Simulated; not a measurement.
# GaN (P6_3mc): P_N, q = +1, part 2 of 2

Aim: the structure, spin and electronic states of P_N in GaN (P6_3mc) with charge +1. The model is a cell of 72 host atoms with 1 N taken out and 1 P put in.

Plane-wave PAW DFT, r2SCAN; relaxation and single points of a defect supercell at fixed charge in a uniform background.

So far: Starting point; Relaxation, r2SCAN.

### 3. Levels and charges at this geometry

Level of this step: plane-wave PAW DFT, r2SCAN; single point of a charged defect supercell on the structure relaxed with r2SCAN; PAW set soft_1.

Defect states can disperse in a cell of this size, so the energy is taken again at a 2×2×2 shifted mesh, on the relaxed structure. This run also reports how far each state near the gap is spread, and the spin density at the nuclei.

The sampling is now a 2×2×2 shifted mesh.

Input file qp1_M1.point/input.yaml:

```yaml
crystal:
  checkpoint: "../qp1_M1.relax.run"
  host: checkpoint
total_charge: 1
basis:
  ecutwfc: 500
  xc_grid: 2
hamiltonian:
  xc: r2scan
  pseudopotentials: { kind: paw, paw: { folder: soft_1 } }
kpoints:
  mp_grid: { grid: [2, 2, 2], shift: [0.5, 0.5, 0.5] }
magnetization:
  spin_polarized: true
  initial_magnetization: 1
  spin_locking: { lock_magnetization: hard }
scf:
  occupations: { method: fermi_dirac, width: 0.01 }
  max_iter: 60
output:
  forces: true
  eigenvalues: true
  charged_corrections:
    epsilon: [5.83, 5.83, 6.02]
    static_epsilon: [10.1, 10.1, 11.19]
    defect_position: [0.555556, 0.444444, 0.437947]
  eigenstates: { localisation: true }
  populations: true
  efg: {}
checkpoint:
  read: "../qp1_M1.relax.run"
  write: "../qp1_M1.point.run"
  compress: false
  write_wavefunctions: false
  write_every: 100000
```

Command:

```bash
dft run input.yaml --threads 8 --pin off --max-ram 15073MiB --backend cpu --events-out ev --progress --plain --runs-dir out
```

Numbers of over 12 decimals in the logs are rounded to 6 here.

The log of the run:

```text
[...]
crystal.checkpoint: the structure is that of <dir>, a `relax` run, at its step 7: its result, under r2scan at a charge of 1 e; 72 atoms read, 0 with a starting moment; crystal.structure_sha256 for this input is
[...]
Crystal: 72 atoms, lattice volume = 818.845 Å³
Basis set: ecut = 500 eV, 20899 PW (Γ), exchange–correlation on 144×144×160 points (8 copies of the dense FFT grid, shifted against one another)
Bands: 396, of which v1, the nominal top of the filled ones, is band 324 counted from 1 (323 counted from 0)
Symmetry: 1 space group operations
[...]
k-points: 4 of 8 (time reversal used)
[...]
Stability of the state it starts from, as read at its close in the collinear treatment: not read, because the mixer in use, unlike msr1, does not test its closes by its own steps (another_mixer); its run was given moments
Starting moments: Σ|m| = 1 μB on 72 of 72 sites; this step starts from the density that it was given
[...]
SCF iter  13: F=-150731.552338 eV  HF=-150731.552338 eV  |F-HF|=1.78e-9  |Δ(HF+E_count)|=   1.62e-8  Δρ=7.70e-7 (↑7.70e-7 ↓7.53e-7)  dr2=1.10e-8  dr2_τ=8.85e-11  dr2_m=3.68e-10  M=1.000 μB ∫|m|=1.170 μB  ethr=7.35e-12  ⟨swp⟩=3.5  Hψ=8160  notcnv=0
SCF 1 converged in 13 iterations: F = -150731.552338 eV  dr2 = 1.10e-8
[...]
this state was not tested for a lower state beside it, because the mixer in use, unlike msr1, does not test its closes by its own steps (another_mixer; see scf.mixing.algorithm and scf.lower_state_search)
SCF converged after 13 iterations
Magnetization: 1.0000 μB (324.0000 up, 323.0000 down)
Absolute magnetization: 1.1714 μB (∫|ρ↑−ρ↓|, with the PAW one-centre terms)
[...]
Per-site moments (μB) at R_I (Å): [(5.071395769231036e-5, 0.800649), (3.951062479928007e-5, 0.800305), (0.064933, 0.787561), [... 69 left out ...]
Free energy (F): -150731.552338 eV
[...]
Internal energy: -150731.550162 eV  (E = F + TS)
E sigma→0 (E₀):  -150731.551250 eV
Entropy (-TS):   -0.002175 eV (-0.030 meV/atom)
Fermi energy:    9.670008 (↑ 11.215144, ↓ 9.670006) eV
[...]
--- Forces (eV/Å), atoms counted from 1 ---
  atom   1  Ga    -0.03456662     0.02698618    -0.13086473
  atom   2  Ga    -0.12587973     0.19651394     0.01049608
  [... 8 atoms left out ...]
  atom  11  N     -0.22006230    -0.01639304     0.02843795
  [... 14 atoms left out ...]
  atom  26  Ga     0.44136425    -0.03661067     0.07876765
  atom  27  N     -0.09200110    -0.09034496     0.02311717
  [... 5 atoms left out ...]
  atom  33  Ga    -0.11016930     0.06931143     0.05818169
  atom  34  Ga     0.36169548    -0.21163896    -0.27121866
  atom  35  P     -0.33262672     0.19927581     0.05909102
  [... 1 atom left out ...]
  atom  37  Ga    -0.14138217     0.08074282    -0.02413938
  [... 5 atoms left out ...]
  atom  43  N     -0.09590162     0.19681560     0.03332979
  [... 14 atoms left out ...]
  atom  58  Ga     0.25443762    -0.38279577     0.07335283
  atom  59  N      0.02732704     0.13252389     0.04939572
  [... 13 atoms left out ...]
  max |Σ_I F_I| component: 7.86e-3 eV/Å
--- PAW observables at the nuclei: V_zz in 10²¹ V/m², potentials from the cell's mean, atoms counted from 1 ---
  [... 20 lines on atoms farther from the defect left out ...]
  atom  11  N  V_zz =    +0.853979   η = 0.1326   by run symmetry: allowed
            electrostatic potential = -517.912867 V   contact ρ = 1412.587926 e/Å³   contact ρ_s (e/Å³): all electrons +0.082310, valence +0.160446
  [... 28 lines on atoms farther from the defect left out ...]
  atom  26  Ga V_zz =    +3.461419   η = 0.4626   by run symmetry: allowed
[...]
atom  27  N  V_zz =    +0.791601   η = 0.1977   by run symmetry: allowed
[...]
atom  33  Ga V_zz =    +3.049417   η = 0.1219   by run symmetry: allowed
[...]
atom  34  Ga V_zz =    +5.928681   η = 0.2272   by run symmetry: allowed
[...]
atom  35  P  V_zz =    -3.984527   η = 0.0860   by run symmetry: allowed
[...]
atom  37  Ga V_zz =    -0.565463   η = 0.5624   by run symmetry: allowed
[...]
atom  43  N  V_zz =    +0.878214   η = 0.1542   by run symmetry: allowed
[...]
atom  58  Ga V_zz =    +3.579218   η = 0.4809   by run symmetry: allowed
[...]
atom  59  N  V_zz =    +0.775617   η = 0.1794   by run symmetry: allowed
[...]
F Makov-Payne    = n/a  (the rows are of the electrons' constant alone; dft place-levels tells what screens the charge)
[...]
--- Band table (eV; the first three rows and the last of 8) ---
[...]
[... further k-points left out ...]
--- Löwdin populations: 72 sites ---
  site symbol       q [e]    m [muB]
     0     Ga     12.1279    -0.0040
     1     Ga     12.1270    -0.0062
  [... 8 atoms left out ...]
    10      N      5.7914     0.0702
  [... 14 atoms left out ...]
    25     Ga     12.2964     0.0009
    26      N      5.7914     0.0706
  [... 5 atoms left out ...]
    32     Ga     12.2929    -0.0107
    33     Ga     12.2879     0.0047
    34      P      5.0939     0.2944
  [... 1 atom left out ...]
    36     Ga     12.1288    -0.0028
  [... 5 atoms left out ...]
    42      N      5.7919     0.0685
  [... 14 atoms left out ...]
    57     Ga     12.2960     0.0014
    58      N      5.7909     0.0725
  [... 13 atoms left out ...]
  spilling = 0.001740 (of n_electrons = 647.000000)
```

It took 6.2 min on 8 threads of Arm Neoverse V1, shared host; peak memory 13 GiB.

The column dr2 measures how far the density is from self-consistency, as an energy; F and HF (Harris–Foulkes) agree once it is small.

Under r2SCAN at a 2×2×2 shifted mesh the largest force component on this structure is 0.44 eV/Å, so it isn't at rest in these settings.

States next to the filling edge at the first k-point, on the run's own zero (eigenstates.tsv). The participation number counts the atoms that a state is spread over, of 72; bands count from 0.

```tsv
spin	band	energy (eV)	occupation	participation	largest share on	share
down	317	8.937	1.00	39.1	N39	0.05
down	318	8.986	1.00	37.0	N44	0.05
down	319	9.103	1.00	43.6	N51	0.04
down	320	9.184	1.00	39.0	N55	0.05
down	321	9.254	1.00	18.8	P35	0.18
down	322	9.470	1.00	17.9	P35	0.18
down	323	9.698	0.06	11.1	P35	0.24
down	324	13.499	0.00	68.2	N19	0.02
down	325	14.207	0.00	52.4	Ga26	0.05
down	326	14.255	0.00	58.4	Ga34	0.03
down	327	14.433	0.00	61.1	P35	0.04
up	318	8.962	1.00	37.9	N44	0.04
up	319	9.050	1.00	44.6	P35	0.05
up	320	9.122	1.00	37.1	P35	0.08
up	321	9.156	1.00	38.7	P35	0.07
up	322	9.414	1.00	19.4	P35	0.16
up	323	9.474	1.00	17.1	P35	0.18
up	324	13.472	0.00	68.1	N19	0.02
up	325	14.178	0.00	51.8	Ga26	0.05
up	326	14.231	0.00	58.1	Ga34	0.04
up	327	14.407	0.00	59.2	P35	0.05
up	328	14.483	0.00	64.8	Ga5	0.03
```

Under r2SCAN at the first k-point of a 2×2×2 shifted mesh, the highest filled state is spin up, spread over 17 of 72 atoms, and the lowest empty one, 0.22 eV above it, is spin down, spread over 11 of 72 atoms.

Valence electrons by atom (Löwdin), nearest atoms first, with the excess over far atoms of the same element, which can also hold differences between inequivalent host sites (the log counts sites from 0):

```tsv
atom	distance from the centre (Å)	electrons	excess
P35	0.05	5.094	-
Ga58	2.19	12.296	0.156
Ga26	2.20	12.296	0.157
Ga34	2.24	12.288	0.148
Ga33	2.26	12.293	0.153
N59	3.20	5.791	-0.021
N27	3.21	5.791	-0.021
Ga37	3.21	12.129	-0.011
```

The largest moments in the atoms' spheres: P35 0.14, N3 0.06, N67 0.06, N59 0.06, N27 0.05, N11 0.05 μB.

Contact couplings A = (2/3) μ0 ge μB gN μN ρs / (2S h), for each element's most abundant magnetic isotope:

```tsv
atom	isotope	distance from the centre (Å)	contact spin density (e/Å³)	A (MHz)
P35	31P	0.05	0.364	97.7
Ga34	69Ga	2.24	-0.517	-82.5
Ga58	69Ga	2.19	-0.517	-82.4
Ga26	69Ga	2.20	-0.513	-81.8
Ga18	69Ga	4.90	-0.421	-67.2
Ga33	69Ga	2.26	-0.313	-49.9
Ga10	69Ga	4.89	-0.267	-42.6
Ga42	69Ga	4.90	-0.264	-42.1
Ga2	69Ga	3.75	-0.173	-27.6
Ga66	69Ga	3.74	-0.172	-27.5
```

From the caveats of place-levels on the r2SCAN run of this state at a 2×2×2 shifted mesh, each cut to its opening words:

- charge +1 (1 μB): it parts from the run at its places by a charge that spreads by about 1.8 Å along one vector (1.4 Å or more is wide), by its potential at epsilon [5.83, 5.83, [...]
- charge +1 (1 μB): a band-filling correction moves a carrier to the host's band edge, which changes its energy by -0.025 eV
- charge +1 (1 μB): the host's ions (past the first shell or, of a walk that freed a part, those that it held) aren't shown at rest: they stand up to 0.098 Å off their sites, 2.42 [...]
- charge +1 (1 μB): its displacements don't fall off away from the defect: farther atoms stand 0.019 Å off the host's places
- charge +1 (1 μB): flagged: stability check not made

### 4. Results

| Quantity | Value |
| --- | --- |
| charge | +1 |
| total moment | 1.00 μB, locked in the input |
| energy gained in the first finished relaxation of this state as set up | 5.24 eV, from the randomly displaced start |
| largest displacement from the ideal sites | 0.31 Å |
| neighbours of P35 | Ga 2.21, Ga 2.21, Ga 2.22, Ga 2.25, N 3.20, N 3.20, N 3.22, N 3.22, N 3.22, N 3.24, N 3.24, N 3.24, N 3.24, Ga 3.26 Å |
| move of P35 off its site | 0.05 Å |
| highest filled state at the first k-point | spin up, spread over 17 of 72 atoms |
| lowest empty state at the first k-point | 0.22 eV above it, spin down, spread over 11 of 72 atoms |
| largest moment in an atom's sphere | 0.14 μB on P35 |

At charge +1 the cell relaxes by 5.24 eV from its start (a figure that depends in part on that start) in its first finished relaxation; after the last one (r2SCAN) atoms stand up to 0.31 Å from the ideal sites; at the first k-point the highest filled state is spread over 17 of 72 atoms and the lowest empty one lies 0.22 eV above it. place-levels (r2SCAN) holds charge +1 at 1 μB, and puts (+1/0) at -0.05 eV (with band filling) above the valence top, with a gap of 2.35 eV. The energy fell by 5.236 eV from the randomly displaced start; against the sites as typed, Ga33 ends farthest off, by 0.31 Å, once the mean shift is taken out. Against a neutral run at the same places, place-levels reads the difference in charge as wide (1.83 Å where it is widest against the cell, wide from 1.43 Å); the carrier so read can be that of either run. Under r2SCAN at a 2×2×2 shifted mesh, the place-levels run that reads this state adds a band-filling term of -0.02 eV, which it does where it finds carriers beyond a band edge of the host. Under r2SCAN the spin or a carrier reads as spread out; as far as it is, those hyperfine couplings shrink as the cell grows and aren't those of a centre alone. What this leaves open: r2SCAN makes the gap too small and tends to spread out bound carriers; force components of up to 0.44 eV/Å remain in a run at the final settings.

[Logs are printed without paths, hosts, clocks, repeated set-up lines and the standing remarks that a program may print on its own settings, such as how far it seeks lower states.]

[Hosts, paths, dates, database ids (printed as entryN), source tags and the programs' standing remarks are cut or masked in the printed files.]

[A defect's name tells the site on which it was built; relaxed atoms can leave that site.]

[For some hosts the program warned that the k-mesh of the response run may be too coarse for force constants and the static dielectric constant; such warnings are not shown here.]
